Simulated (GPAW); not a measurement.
# Al2O3 (Corundum): convergence and level of theory in optics

Aim: to see which settings the spectrum of Al2O3 (Corundum) depends on, and what each costs.

Calculated with GPAW 26.7.0; DFT, PBE, plane-wave PAW (GPAW data sets), scalar-relativistic, RPA, optical limit.

This is a report of a sequence of runs, with most program output left out.

## Step 1: Set-up

The structure is trigonal, space group R-3c (No. 167). The conventional cell has a = 4.760 Å, b = 4.760 Å, c = 12.996 Å, α = 90.00°, β = 90.00°, γ = 120.00°. Nearest to Al lie 6 O at 1.85 to 1.97 Å. O has 4 Al at 1.85 to 1.97 Å nearest. Farther neighbours and most contacts between anions are not listed.

## Step 2: Ground state

First the ground state: is it a metal or has it a gap?

This step: DFT, PBE, plane-wave PAW (GPAW data sets), scalar-relativistic, ground state (GPAW 26.7.0).

File gs.py:

```python
from ase import Atoms
from ase.dft.bandgap import bandgap
from gpaw import GPAW, PW, FermiDirac

atoms = Atoms(['Al', 'Al', 'Al', 'Al', 'O', 'O', 'O', 'O', 'O', 'O'],
              cell=[[2.380250000000, 1.374237978200, 4.331866666700],
                    [-2.380250000000, 1.374237978200, 4.331866666700],
                    [0.000000000000, -2.748475956500, 4.331866666700]],
              scaled_positions=[[0.852160000000, 0.852160000000, 0.852160000000],
                                [0.647840000000, 0.647840000000, 0.647840000000],
                                [0.147840000000, 0.147840000000, 0.147840000000],
                                [0.352160000000, 0.352160000000, 0.352160000000],
                                [0.056680000000, 0.750000000000, 0.443320000000],
                                [0.750000000000, 0.443320000000, 0.056680000000],
                                [0.443320000000, 0.056680000000, 0.750000000000],
                                [0.943320000000, 0.250000000000, 0.556680000000],
                                [0.250000000000, 0.556680000000, 0.943320000000],
                                [0.556680000000, 0.943320000000, 0.250000000000]],
              pbc=[True, True, True])
atoms.calc = GPAW(mode=PW(550), xc='PBE', kpts={'size': (6, 6, 6), 'gamma': True},
                  occupations=FermiDirac(0.05), maxiter=150, txt='gs.txt')
print('energy (eV)', atoms.get_potential_energy())
print('Fermi level (eV)', atoms.calc.get_fermi_level())
print('valence electrons', atoms.calc.get_number_of_electrons())
print('gap (eV)', bandgap(atoms.calc, output=None)[0])
print('direct gap (eV)', bandgap(atoms.calc, direct=True, output=None)[0])
atoms.calc.write('gs.gpw')
```

The run is started by

```console
$ OMP_NUM_THREADS=1 python gs.py
```

Run time: 61 s. Hardware: 1 thread of Arm Neoverse V2, shared host; peak memory 0.24 GiB.

Numbers from this step:

| Item | Value |
| --- | --- |
| energy | -74.4862 eV |
| Fermi energy | 7.652 eV |
| gap on the k-mesh | 6.210 eV |
| direct gap on the mesh | 6.210 eV |
| electrons | 48 |

There is a gap, 6.21 eV on this mesh (points off the mesh can give less), so no carriers' term is needed.

## Step 3: Bands for the response

At the fixed density, many empty bands are solved on the mesh of the response, since the spectrum sums over them.

This step: DFT, PBE, plane-wave PAW (GPAW data sets), scalar-relativistic, bands at fixed density (GPAW 26.7.0).

File nscf.py:

```python
from ase.dft.bandgap import bandgap
from gpaw import GPAW, FermiDirac

calc = GPAW('gs.gpw').fixed_density(kpts={'size': (7, 7, 7), 'gamma': True}, nbands=63, convergence={'bands': 57},
                                    occupations=FermiDirac(0.001), txt='nscf.txt')
print('gap (eV)', bandgap(calc, output=None)[0])
print('direct gap (eV)', bandgap(calc, direct=True, output=None)[0])
print('top band over the Fermi level (eV)', min(calc.get_eigenvalues(kpt=k)[56] for k in range(len(calc.get_ibz_k_points()))) - calc.get_fermi_level())
calc.write('full.gpw', mode='all')
```

The run is started by

```console
$ OMP_NUM_THREADS=1 python nscf.py
```

It took 3.8 min on 1 thread; peak memory 0.39 GiB.

## Step 4: Dielectric function, RPA

Transitions between filled and empty bands, summed over the zone, give the optical response, so mesh, band count and broadening shape it.

The induced potential is part of this response.

This step: DFT, PBE, plane-wave PAW (GPAW data sets), scalar-relativistic, RPA, optical limit (GPAW 26.7.0).

File df.py:

```python
from gpaw.response.df import DielectricFunction

df = DielectricFunction('full.gpw', frequencies={'type': 'nonlinear', 'domega0': 0.03, 'omega2': 8},
                        ecut=50,
                        eta=0.12,
                        nbands=57,
                        txt='df.txt')
for direction in ['x', 'z']:
    df.get_dielectric_function(xc='RPA', direction=direction, filename=f'df_{direction}.csv')
```

The run is started by

```console
$ OMP_NUM_THREADS=1 python df.py
```

Run time: 43 s. Hardware: 1 thread; peak memory 0.3 GiB.

Numbers from this step:

- electronic dielectric constant ε∞, mean over x, y and z (by symmetry where fewer were run): 3.055

The Im ε has structure finer than the step of the table below, so its rows give means over 0.5 eV, whole bins alone (the curve runs from 0 to 14.0 eV). Peaks (eV: height): E ∥ x 8.64: 1.70, 11.25: 5.10; E ∥ z 7.85: 1.60, 11.10: 4.62.

Sum at mesh points, not converged in k; values under the direct gap are tails of Lorentzian lines. The Im ε by photon energy; means over each step:

```tsv
photon energy (eV)	E ∥ x	E ∥ z
0.5	0.00166	0.00162
1.0	0.00337	0.00329
1.5	0.00518	0.00506
2.0	0.00715	0.00698
2.5	0.00937	0.00915
3.0	0.0119	0.0117
3.5	0.0150	0.0147
4.0	0.0189	0.0185
4.5	0.0242	0.0237
5.0	0.0320	0.0315
5.5	0.0463	0.0464
6.0	0.111	0.122
6.5	0.363	0.354
7.0	0.559	0.664
7.5	0.951	0.750
8.0	0.831	1.02
8.5	1.38	1.17
9.0	1.24	1.36
9.5	2.10	1.74
10.0	2.83	2.93
10.5	3.64	3.87
11.0	4.84	4.49
11.5	4.84	4.27
12.0	4.32	3.43
12.5	4.17	3.11
13.0	3.49	3.31
13.5	2.97	3.23
```

## Step 5: Scissors of 2 eV

The gap is opened by hand; the transitions move up and the static response falls.

df.py, as its differences from that of step 4:

```diff
@@ -6,2 +6,3 @@
                         nbands=57,
+                        eshift=2,
                         txt='df.txt')
```

The run is started by

```console
$ OMP_NUM_THREADS=1 python df.py
```

The job ended after 42 s (1 thread; peak memory 0.3 GiB).

This step gave:

```
electronic dielectric constant ε∞, mean over x, y and z (by symmetry where fewer were run) : 2.785
```

The runs together, line E ∥ x. Table of Im ε, E ∥ x by photon energy; read off at these points:

```tsv
photon energy (eV)	base run	scissors of 2 eV
0.000	0	0
0.250	8.3e-4	5.0e-4
0.500	0.00166	0.00101
0.750	0.00251	0.00152
1.000	0.00337	0.00203
1.250	0.00426	0.00256
1.500	0.00518	0.00310
1.750	0.00614	0.00365
2.000	0.00714	0.00422
2.250	0.00821	0.00481
2.500	0.00935	0.00543
2.750	0.0106	0.00607
3.000	0.0119	0.00675
3.250	0.0134	0.00746
3.500	0.0150	0.00822
3.750	0.0168	0.00903
4.000	0.0189	0.00990
4.250	0.0212	0.0108
4.500	0.0241	0.0119
4.750	0.0275	0.0130
5.000	0.0317	0.0142
5.250	0.0373	0.0156
5.500	0.0454	0.0171
5.750	0.0589	0.0188
6.000	0.0926	0.0208
6.250	0.220	0.0231
6.500	0.278	0.0258
6.750	0.703	0.0292
7.000	0.487	0.0333
7.250	0.626	0.0389
7.500	0.981	0.0469
7.750	1.06	0.0604
8.000	0.721	0.0942
8.250	0.947	0.221
8.500	1.43	0.282
8.641	1.70	0.535
8.750	1.41	0.697
9.000	1.05	0.488
9.250	1.70	0.631
9.500	2.13	0.981
9.750	2.40	1.07
10.000	2.86	0.726
10.250	3.18	0.945
10.500	3.55	1.43
10.750	4.42	1.42
11.000	4.81	1.06
11.250	5.09	1.69
11.500	4.89	2.13
11.750	4.46	2.41
12.000	4.22	2.86
12.250	4.45	3.18
12.500	4.32	3.55
12.750	3.65	4.45
13.000	3.60	4.80
13.250	3.11	5.09
13.500	2.97	4.88
13.750	2.89	4.46
```

ε∞ goes from 3.06 to 2.78, at about the same cost with the bands' step included (this step alone took 42 s, against 43 s).

The most distinct maxima of the Im ε, E ∥ x (base run) lie at 8.64 and 11.25 eV, the highest at 11.3 eV. 

## Step 6: Scissors of 3 eV

A scissors shift moves all empty bands up rigidly, as a cheap stand-in for the quasiparticle correction.

df.py, as its differences from that of step 5:

```diff
@@ -6,3 +6,3 @@
                         nbands=57,
-                        eshift=2,
+                        eshift=3,
                         txt='df.txt')
```

The run is started by

```console
$ OMP_NUM_THREADS=1 python df.py
```

The job ended after 43 s (1 thread; peak memory 0.3 GiB).

Numbers from this step:

```
electronic dielectric constant ε∞, mean over x, y and z (by symmetry where fewer were run) : 2.677
```

The runs together, line E ∥ x. The Im ε, E ∥ x by photon energy; read off at these points:

```tsv
photon energy (eV)	base run	scissors of 3 eV
0.00	0	0
0.50	0.00166	8.1e-4
1.00	0.00337	0.00164
1.50	0.00518	0.00249
2.00	0.00714	0.00338
2.50	0.00935	0.00432
3.00	0.0119	0.00534
3.50	0.0150	0.00645
4.00	0.0189	0.00769
4.50	0.0241	0.00909
5.00	0.0317	0.0107
5.50	0.0454	0.0126
6.00	0.0926	0.0149
6.50	0.278	0.0177
7.00	0.487	0.0214
7.50	0.981	0.0264
8.00	0.721	0.0339
8.50	1.43	0.0474
8.64	1.70	0.0538
9.00	1.05	0.0950
9.50	2.13	0.286
10.00	2.86	0.491
10.50	3.55	0.983
11.00	4.81	0.730
11.25	5.09	0.944
11.50	4.89	1.43
12.00	4.22	1.06
12.50	4.32	2.12
13.00	3.60	2.86
13.50	2.97	3.56
```

ε∞ goes from 3.06 to 2.68, at about the same cost with the bands' step included (this step alone took 43 s, against 43 s).

## Step 7: ALDA kernel

The adiabatic LDA kernel adds short-range exchange and correlation to the response; in crystals it binds no excitons.

This step: DFT, PBE, plane-wave PAW (GPAW data sets), scalar-relativistic, linear-response TDDFT with the ALDA kernel, optical limit (GPAW 26.7.0).

File df.py:

```python
from gpaw.response.df import DielectricFunction

df = DielectricFunction('full.gpw', frequencies={'type': 'nonlinear', 'domega0': 0.03, 'omega2': 8},
                        ecut=50,
                        eta=0.12,
                        nbands=57,
                        txt='df.txt')
for direction in ['x', 'z']:
    df.get_dielectric_function(xc='ALDA', direction=direction, filename=f'df_{direction}.csv')
```

The run is started by

```console
$ OMP_NUM_THREADS=1 python df.py
```

The job ended after 54 s (1 thread; peak memory 0.59 GiB).

Read-outs, printed or worked out from the files:

- electronic dielectric constant ε∞, mean over x, y and z (by symmetry where fewer were run): 3.092

The runs together, line E ∥ x. Im ε, E ∥ x against photon energy; read off at these points:

```tsv
photon energy (eV)	base run	ALDA kernel
0.000	0	0
0.250	8.3e-4	8.4e-4
0.500	0.00166	0.00169
0.750	0.00251	0.00255
1.000	0.00337	0.00343
1.250	0.00426	0.00433
1.500	0.00518	0.00526
1.750	0.00614	0.00624
2.000	0.00714	0.00726
2.250	0.00821	0.00834
2.500	0.00935	0.00950
2.750	0.0106	0.0107
3.000	0.0119	0.0121
3.250	0.0134	0.0136
3.500	0.0150	0.0152
3.750	0.0168	0.0170
4.000	0.0189	0.0191
4.250	0.0212	0.0215
4.500	0.0241	0.0243
4.750	0.0275	0.0277
5.000	0.0317	0.0320
5.250	0.0373	0.0376
5.500	0.0454	0.0456
5.750	0.0589	0.0590
6.000	0.0926	0.0922
6.250	0.220	0.218
6.500	0.278	0.276
6.750	0.703	0.695
7.000	0.487	0.480
7.250	0.626	0.619
7.500	0.981	0.966
7.750	1.06	1.05
8.000	0.721	0.710
8.250	0.947	0.935
8.500	1.43	1.41
8.641	1.70	1.67
8.750	1.41	1.38
9.000	1.05	1.03
9.250	1.70	1.68
9.500	2.13	2.11
9.750	2.40	2.39
10.000	2.86	2.85
10.250	3.18	3.17
10.500	3.55	3.56
10.750	4.42	4.47
11.000	4.81	4.88
11.250	5.09	5.20
11.500	4.89	5.01
11.750	4.46	4.58
12.000	4.22	4.39
12.250	4.45	4.68
12.500	4.32	4.54
12.750	3.65	3.84
13.000	3.60	3.80
13.250	3.11	3.30
13.500	2.97	3.18
13.750	2.89	3.13
```

ε∞ goes from 3.06 to 3.09, at about the same cost with the bands' step included (this step alone took 54 s, against 43 s).

The most distinct maxima of the Im ε, E ∥ x (base run) lie at 8.64 and 11.25 eV, the highest at 11.3 eV. 

## Step 8: ALDA kernel with scissors of 0.5 eV

df.py, as its differences from that of step 7:

```diff
@@ -6,2 +6,3 @@
                         nbands=57,
+                        eshift=0.5,
                         txt='df.txt')
```

The run is started by

```console
$ OMP_NUM_THREADS=1 python df.py
```

Elapsed: 54 s, on 1 thread; peak memory 0.6 GiB.

Numbers from this step:

```
electronic dielectric constant ε∞, mean over x, y and z (by symmetry where fewer were run) : 3.014
```

The runs together, line E ∥ x. The Im ε, E ∥ x by photon energy; read off at these points:

```tsv
photon energy (eV)	base run	ALDA kernel with scissors of 0.5 eV
0.00	0	0
0.50	0.00166	0.00148
1.00	0.00337	0.00299
1.50	0.00518	0.00458
2.00	0.00714	0.00629
2.50	0.00935	0.00818
3.00	0.0119	0.0103
3.50	0.0150	0.0128
4.00	0.0189	0.0159
4.50	0.0241	0.0197
5.00	0.0317	0.0249
5.50	0.0454	0.0325
6.00	0.0926	0.0461
6.50	0.278	0.0923
7.00	0.487	0.278
7.50	0.981	0.480
8.00	0.721	0.969
8.50	1.43	0.711
8.64	1.70	0.731
9.00	1.05	1.41
9.50	2.13	1.04
10.00	2.86	2.10
10.50	3.55	2.85
11.00	4.81	3.56
11.25	5.09	4.49
11.50	4.89	4.87
11.71	4.53	5.20
12.00	4.22	5.01
12.50	4.32	4.38
13.00	3.60	4.54
13.50	2.97	3.80
```

ε∞ goes from 3.06 to 3.01, at about the same cost with the bands' step included (this step alone took 54 s, against 43 s). Kernel and scissors change together here, so their effects are mixed.

## Step 9: ALDA kernel with scissors of 1 eV

df.py, as its differences from that of step 8:

```diff
@@ -6,3 +6,3 @@
                         nbands=57,
-                        eshift=0.5,
+                        eshift=1,
                         txt='df.txt')
```

The run is started by

```console
$ OMP_NUM_THREADS=1 python df.py
```

Run time: 54 s. Hardware: 1 thread; peak memory 0.6 GiB.

Read-outs, printed or worked out from the files:

* electronic dielectric constant ε∞, mean over x, y and z (by symmetry where fewer were run): 2.943

The runs together, line E ∥ x. Table of Im ε, E ∥ x by photon energy; read off at these points:

```tsv
photon energy (eV)	base run	ALDA kernel with scissors of 1 eV
0.00	0	0
0.50	0.00166	0.00130
1.00	0.00337	0.00263
1.50	0.00518	0.00402
2.00	0.00714	0.00550
2.50	0.00935	0.00712
3.00	0.0119	0.00893
3.50	0.0150	0.0110
4.00	0.0189	0.0135
4.50	0.0241	0.0164
5.00	0.0317	0.0202
5.50	0.0454	0.0254
6.00	0.0926	0.0329
6.50	0.278	0.0465
7.00	0.487	0.0930
7.50	0.981	0.278
8.00	0.721	0.480
8.50	1.43	0.971
8.64	1.70	1.01
9.00	1.05	0.714
9.50	2.13	1.41
10.00	2.86	1.04
10.50	3.55	2.10
11.00	4.81	2.85
11.25	5.09	3.17
11.50	4.89	3.56
12.00	4.22	4.88
12.26	4.45	5.19
12.50	4.32	5.01
13.00	3.60	4.38
13.50	2.97	4.53
```

ε∞ goes from 3.06 to 2.94, at about the same cost with the bands' step included (this step alone took 54 s, against 43 s). Kernel and scissors change together here, so their effects are mixed.

## Step 10: Runs side by side

Times include the step that made the bands; memory is that of the last step alone.

Times are for 1 thread of Arm Neoverse V2, shared host. The runs compared:

```tsv
no.	run	electronic dielectric constant ε∞, mean over x, y and z (by symmetry where fewer were run)	time	memory (GiB)
1	dielectric function, RPA	3.055	4.5 min	0.3
2	scissors of 2 eV	2.785	4.5 min	0.3
3	scissors of 3 eV	2.677	4.5 min	0.3
4	ALDA kernel	3.092	4.7 min	0.59
5	ALDA kernel with scissors of 0.5 eV	3.014	4.7 min	0.6
6	ALDA kernel with scissors of 1 eV	2.943	4.7 min	0.6
```

## Step 11: What came out

| Item | Value |
| --- | --- |
| electronic dielectric constant ε∞, mean over x, y and z (by symmetry where fewer were run) (RPA) | 3.06 |

In words: ε∞ moves most in “scissors of 3 eV” (-12 %), “scissors of 2 eV” (-9 %) and “ALDA kernel with scissors of 1 eV” (-4 %). On the mesh the gap is 6.21 eV and the least direct gap 6.21 eV. Across the runs of step 10 the electronic dielectric constant ε∞, mean over x, y and z (by symmetry where fewer were run) runs from 2.68 (scissors of 3 eV) to 3.09 (ALDA kernel). In the base spectrum excitons and phonon-assisted transitions are missing; PBE gaps are as a rule too small, which pulls the onset down and ε∞ up. In this version of GPAW the matrix elements of the optical limit are incomplete, which can lower ε − 1 by up to a tenth where first-row anions or d states rule, and shift it by more in d metals. In the base run the sum runs over mesh points 0.23 Å⁻¹ apart with no interpolation, so peaks are partly noise of the mesh and static values carry its error.

[Machine, clock and banner lines and Python warnings are left out of the logs.]

[Logs are printed without paths, hosts, clocks, repeated set-up lines and the standing remarks that a program may print on its own settings, such as how far it seeks lower states.]

[Hosts, paths, dates, database ids (printed as entryN), source tags and the programs' standing remarks are cut or masked in the printed files.]
